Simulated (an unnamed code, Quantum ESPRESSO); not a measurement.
# TlBr (Pm-3m): from the cell to the phonon bands, part 3 of 4

How does TlBr (Pm-3m) vibrate, and is this structure a minimum?

Quantum ESPRESSO 7.5; DFT LDA, scalar-relativistic, plane waves, PseudoDojo norm-conserving pseudopotentials.

So far, highest frequency (cm⁻¹): step 7 (interpolated phonon bands) 115. The relaxed cell has a = 3.837 Å (conventional setting).

### Step 8. Sums over the zone

Sums over the zone need many more wavevectors than were solved, so the interpolation is sampled on a dense mesh.

Contents of matdyn.in:

```
&INPUT
  asr    = 'simple'
  flfrc  = 'x.fc'
  dos    = .true.
  fldos  = 'x.dos'
  nk1    = 12
  nk2    = 12
  nk3    = 12
  deltaE = 1.0
/
```

The run is started by

```
$ matdyn.x -in matdyn.in > matdyn.out
```

Output:

```text
[banner, memory and clock lines left out]
Program MATDYN v.7.5

 mass for atomic type   1 not given; uses mass from file x.fc
 mass for atomic type   2 not given; uses mass from file x.fc
```

This step gave:

```yaml
share_of_modes_beyond_3i_cm_minus1_on_the_dense_interpolated_mesh: 0
zero_point_energy_per_atom: 10.61 meV
heat_capacity_at_300_k: 24.76 J/(mol atoms K)
vibrational_entropy_at_300_k: 59.94 J/(mol atoms K)
```

The phonon density of states has structure finer than the step of the table below, so its rows give means over 5 cm⁻¹, whole bins alone (the curve runs from 0 to 115 cm⁻¹). Peaks (cm⁻¹: height): total 24.0: 0.149, 37.0: 0.136, 44.0: 0.108, 63.0: 0.104, 75.0: 0.0913, 89.0: 0.0823; Br 63.0: 0.0934, 75.0: 0.0812, 89.0: 0.0806; Tl 24.0: 0.145, 37.0: 0.125, 44.0: 0.104, 50.0: 0.0679.

Tetrahedra. Table of phonon density of states by wavenumber; means over each step; values in 1/cm⁻¹/cell:

```tsv
wavenumber (cm⁻¹)	total	Br	Tl
5	3.1e-4	7.9e-5	2.3e-4
10	0.00179	4.1e-4	0.00138
15	0.00631	0.00113	0.00519
20	0.0421	0.00270	0.0394
25	0.113	0.00343	0.109
30	0.0808	0.00341	0.0774
35	0.0997	0.00613	0.0935
40	0.0728	0.00493	0.0679
45	0.0624	0.00378	0.0587
50	0.0662	0.00829	0.0579
55	0.0667	0.0298	0.0369
60	0.0959	0.0784	0.0175
65	0.0806	0.0726	0.00795
70	0.0654	0.0576	0.00780
75	0.0786	0.0704	0.00822
80	0.0480	0.0444	0.00353
85	0.0473	0.0455	0.00179
90	0.0658	0.0644	0.00141
95	0.0384	0.0373	0.00108
100	0.0263	0.0246	0.00168
105	0.0268	0.0238	0.00294
110	0.0162	0.0147	0.00153
```

Harmonic thermodynamic functions per atom, summed over the density of states scaled to three modes an atom; melting is ignored. Thermodynamic functions:

```tsv
T (K)	F_vib (meV/atom)	S (J/mol-atom/K)	C_V (J/mol-atom/K)
0	10.61	0	0
50	6.72	18.11	19.67
100	-6.93	33.25	23.39
200	-50.97	49.94	24.54
300	-108.2	59.94	24.76
400	-174.2	67.08	24.84
500	-246.8	72.63	24.88
600	-324.5	77.17	24.9
700	-406.5	81	24.91
800	-492.2	84.33	24.92
900	-581.1	87.27	24.92
1000	-673	89.89	24.93
```

At 300 K the heat capacity has reached 99 % of the Dulong-Petit value.

### Step 9. Zone-centre analysis

A rigid shift of the crystal must cost nothing, but grids and finite bases break this; the acoustic sum rule is imposed before the matrix is diagonalised again. With Born charges the intensities follow, and the static dielectric tensor.

Contents of dynmat.in:

```
&INPUT
  fildyn = 'x.dyn1'
  asr    = 'simple'
  fileig = 'dynmat.eig'
  lperm  = .true.
/
```

The run is started by

```
$ dynmat.x -in dynmat.in > dynmat.out
```

Output:

```text
[banner, memory and clock lines left out]
Program DYNMAT v.7.5

     Reading Dynamical Matrix from file x.dyn1
     ...Force constants read
     ...epsilon and Z* read
     A direction for q was not specified:TO-LO splitting will be absent

     Polarizability (A^3 units)
     multiply by 0.306674 for Clausius-Mossotti correction
        30.496717    0.000000    0.000000
         0.000000   30.496717    0.000000
         0.000000    0.000000   30.496717

     IR activities are in (D/A)^2/amu units

# mode   [cm-1]    [THz]      IR
    1     -0.00   -0.0000    0.0000
    2     -0.00   -0.0000    0.0000
    3     -0.00   -0.0000    0.0000
    4     47.40    1.4209    1.9621
    5     47.40    1.4209    1.9621
    6     47.40    1.4209    1.9621

Electronic dielectric permittivity tensor (relative, adimensional)
         7.782372    0.000000    0.000000
         0.000000    7.782372    0.000000
         0.000000    0.000000    7.782372

 ... with zone-center polar mode contributions
        40.750107    0.000000    0.000000
         0.000000   40.750107    0.000000
         0.000000    0.000000   40.750107
```

Read from the output:

- highest optical zone-centre mode (no LO-TO term): 47.4 cm⁻¹
- lowest optical zone-centre mode: 47.4 cm⁻¹
- mean static dielectric constant: 40.75

Unit eigenvectors of the mass-weighted matrix after the sum rule; no LO-TO term. Modes at Γ, with each element's share of the kinetic energy:

```tsv
mode	frequency (cm⁻¹)	symmetry	Tl %	Br %
1	0.0	acoustic	72	28
2	0.0	acoustic	72	28
3	0.0	acoustic	72	28
4	47.4	T1u	28	72
5	47.4	T1u	28	72
6	47.4	T1u	28	72
```

Displacements in mode 5 (47.4 cm⁻¹), the largest set to 1:
```
Tl1  0.00  0.00 -0.39
Br2  0.00  0.00  1.00
```

Degenerate modes summed, no LO-TO term. Lines of the infrared spectrum (strongest = 100):

```tsv
position (cm⁻¹)	lines merged	label	IR intensity, relative
47	3	T1u	100
```

Static dielectric tensor (ions relaxed, fixed cell):

```
40.75  0.00  0.00
 0.00 40.75  0.00
 0.00  0.00 40.75
```

The rule moves no optical mode by more than 0.1 cm⁻¹.

### Step 10. Sum rules set otherwise: a sum rule for molecules or wires on a crystal

This rule also removes rotations, which suits wires and not a crystal; it is tried to see the harm.

Contents of dynmat.in:

```
&INPUT
  fildyn = 'x.dyn1'
  asr    = 'one-dim'
  fileig = 'dynmat.eig'
  lperm  = .true.
/
```

The run is started by

```
$ dynmat.x -in dynmat.in > dynmat.out
```

Output:

```text
[banner, memory and clock lines left out]
Program DYNMAT v.7.5

     Reading Dynamical Matrix from file x.dyn1
     ...Force constants read
     ...epsilon and Z* read
asr rotation axis in 1D system=    3
     Acoustic Sum Rule: || Z*(ASR) - Z*(orig)|| =    3.126315E+00
     Acoustic Sum Rule: ||dyn(ASR) - dyn(orig)||=    1.951262E-02
     A direction for q was not specified:TO-LO splitting will be absent

     Polarizability (A^3 units)
     multiply by 0.306674 for Clausius-Mossotti correction
        30.496717    0.000000    0.000000
         0.000000   30.496717    0.000000
         0.000000    0.000000   30.496717

     IR activities are in (D/A)^2/amu units

# mode   [cm-1]    [THz]      IR
    1     -0.00   -0.0000    0.0000
    2     -0.00   -0.0000    0.0000
    3      0.00    0.0000    0.0000
    4      0.00    0.0000    0.0000
    5     47.37    1.4201    1.9621
    6     47.37    1.4201    1.9621

Electronic dielectric permittivity tensor (relative, adimensional)
         7.782372    0.000000    0.000000
         0.000000    7.782372    0.000000
         0.000000    0.000000    7.782372

 ... with zone-center polar mode contributions
        24.284905   16.502533    0.000000
        16.502533   24.284905    0.000000
         0.000000    0.000000   40.787438
```

The program raised no error, yet the settings are not those of a careful run.

The fault: a sum rule for molecules or wires on a crystal; 1 optical mode is projected out to zero frequency, as if it were a rotation, and the static dielectric tensor is spoilt.

For a crystal the rule has to be 'simple' or 'crystal'.

Zone-centre frequencies as printed; negative means imaginary. Modes:

```tsv
mode	frequency (cm⁻¹)
1	0
2	0
3	0
4	0
5	47.37
6	47.37
```

### Step 11. Sum rules set otherwise (asr crystal)

The rule can be imposed in more than one way; the choices should agree where the raw error is small.

Contents of dynmat.in:

```
&INPUT
  fildyn = 'x.dyn1'
  asr    = 'crystal'
  fileig = 'dynmat.eig'
  lperm  = .true.
/
```

The run is started by

```
$ dynmat.x -in dynmat.in > dynmat.out
```

Output:

```text
[banner, memory and clock lines left out]
Program DYNMAT v.7.5

     Reading Dynamical Matrix from file x.dyn1
     ...Force constants read
     ...epsilon and Z* read
     Acoustic Sum Rule: || Z*(ASR) - Z*(orig)|| =    5.479086E-02
     Acoustic Sum Rule: ||dyn(ASR) - dyn(orig)||=    6.178993E-05
     A direction for q was not specified:TO-LO splitting will be absent

     Polarizability (A^3 units)
     multiply by 0.306674 for Clausius-Mossotti correction
        30.496717    0.000000    0.000000
         0.000000   30.496717    0.000000
         0.000000    0.000000   30.496717

     IR activities are in (D/A)^2/amu units

# mode   [cm-1]    [THz]      IR
    1     -0.00   -0.0000    0.0000
    2     -0.00   -0.0000    0.0000
    3     -0.00   -0.0000    0.0000
    4     47.37    1.4201    1.9621
    5     47.37    1.4201    1.9621
    6     47.37    1.4201    1.9621

Electronic dielectric permittivity tensor (relative, adimensional)
         7.782372    0.000000    0.000000
         0.000000    7.782372    0.000000
         0.000000    0.000000    7.782372

 ... with zone-center polar mode contributions
        40.787438    0.000000    0.000000
         0.000000   40.787438    0.000000
         0.000000    0.000000   40.787438
```

Numbers from this step:

```
highest optical zone-centre mode (no LO-TO term) : 47.37 cm⁻¹
lowest optical zone-centre mode                  : 47.37 cm⁻¹
mean static dielectric constant                  : 40.79
```

Zone-centre frequencies as printed; negative means imaginary. Modes:

```tsv
mode	frequency (cm⁻¹)
1	0
2	0
3	0
4	47.37
5	47.37
6	47.37
```

Against the first rule no mode moves by more than 0.1 cm⁻¹.

### Step 12. Modes along a direction of q (1 0 0)

A longitudinal polar mode sets up a macroscopic field that stiffens it; the term hangs on the direction from which q goes to zero.

Contents of dynmat.in:

```
&INPUT
  fildyn = 'x.dyn1'
  asr    = 'simple'
  fileig = 'dynmat.eig'
  q(1)   = 1.0
  q(2)   = 0.0
  q(3)   = 0.0
/
```

The run is started by

```
$ dynmat.x -in dynmat.in > dynmat.out
```

Output:

```text
[banner, memory and clock lines left out]
Program DYNMAT v.7.5

     Reading Dynamical Matrix from file x.dyn1
     ...Force constants read
     ...epsilon and Z* read

     Polarizability (A^3 units)
     multiply by 0.306674 for Clausius-Mossotti correction
        30.496717    0.000000    0.000000
         0.000000   30.496717    0.000000
         0.000000    0.000000   30.496717

     IR activities are in (D/A)^2/amu units

# mode   [cm-1]    [THz]      IR
    1     -0.00   -0.0000    0.0000
    2     -0.00   -0.0000    0.0000
    3      0.00    0.0000    0.0000
    4     47.40    1.4209    1.9621
    5     47.40    1.4209    1.9621
    6    108.46    3.2515    1.9621
```

Numbers from this step:

| Property | Result |
| --- | --- |
| highest mode moved by the LO-TO term | 108.5 cm⁻¹ |

Zone-centre frequencies as printed; negative means imaginary. Modes:

```tsv
mode	frequency (cm⁻¹)
1	0
2	0
3	0
4	47.4
5	47.4
6	108.5
```

The field moves one mode, from 47 to 108 cm⁻¹; the others stay.

### Step 13. The dispersion under another sum rule (asr no)

The sum rule corrects the force constants themselves, so it can shift branches at any wavevector, low ones most.

Contents of matdyn.in:

```
&INPUT
  asr              = 'no'
  flfrc            = 'x.fc'
  flfrq            = 'x.freq'
  flvec            = 'x.modes'
  q_in_band_form   = .true.
  q_in_cryst_coord = .true.
/
8
  0.0000000   0.0000000   0.0000000   8  ! GAMMA
  0.0000000   0.5000000   0.0000000   8  ! X
  0.5000000   0.5000000   0.0000000   8  ! M
  0.0000000   0.0000000   0.0000000   8  ! GAMMA
  0.5000000   0.5000000   0.5000000   8  ! R
  0.0000000   0.5000000   0.0000000   1  ! X
  0.5000000   0.5000000   0.5000000   8  ! R
  0.5000000   0.5000000   0.0000000   1  ! M
```

The run is started by

```
$ matdyn.x -in matdyn.in > matdyn.out
```

Output:

```text
[banner, memory and clock lines left out]
Program MATDYN v.7.5

 mass for atomic type   1 not given; uses mass from file x.fc
 mass for atomic type   2 not given; uses mass from file x.fc
```

Read from the output:

| Property | Result |
| --- | --- |
| lowest frequency on the path | -1.433 cm⁻¹ |

At the labelled points the branches move by no more than 1.5 cm⁻¹.

[end of part 3 of 4]

[Host names and launcher messages were left out of these logs when they were recorded.]

[Logs are printed without paths, hosts, clocks, repeated set-up lines and the standing remarks that a program may print on its own settings, such as how far it seeks lower states.]

[Hosts, paths, dates, database ids (printed as entryN), source tags and the programs' standing remarks are cut or masked in the printed files.]
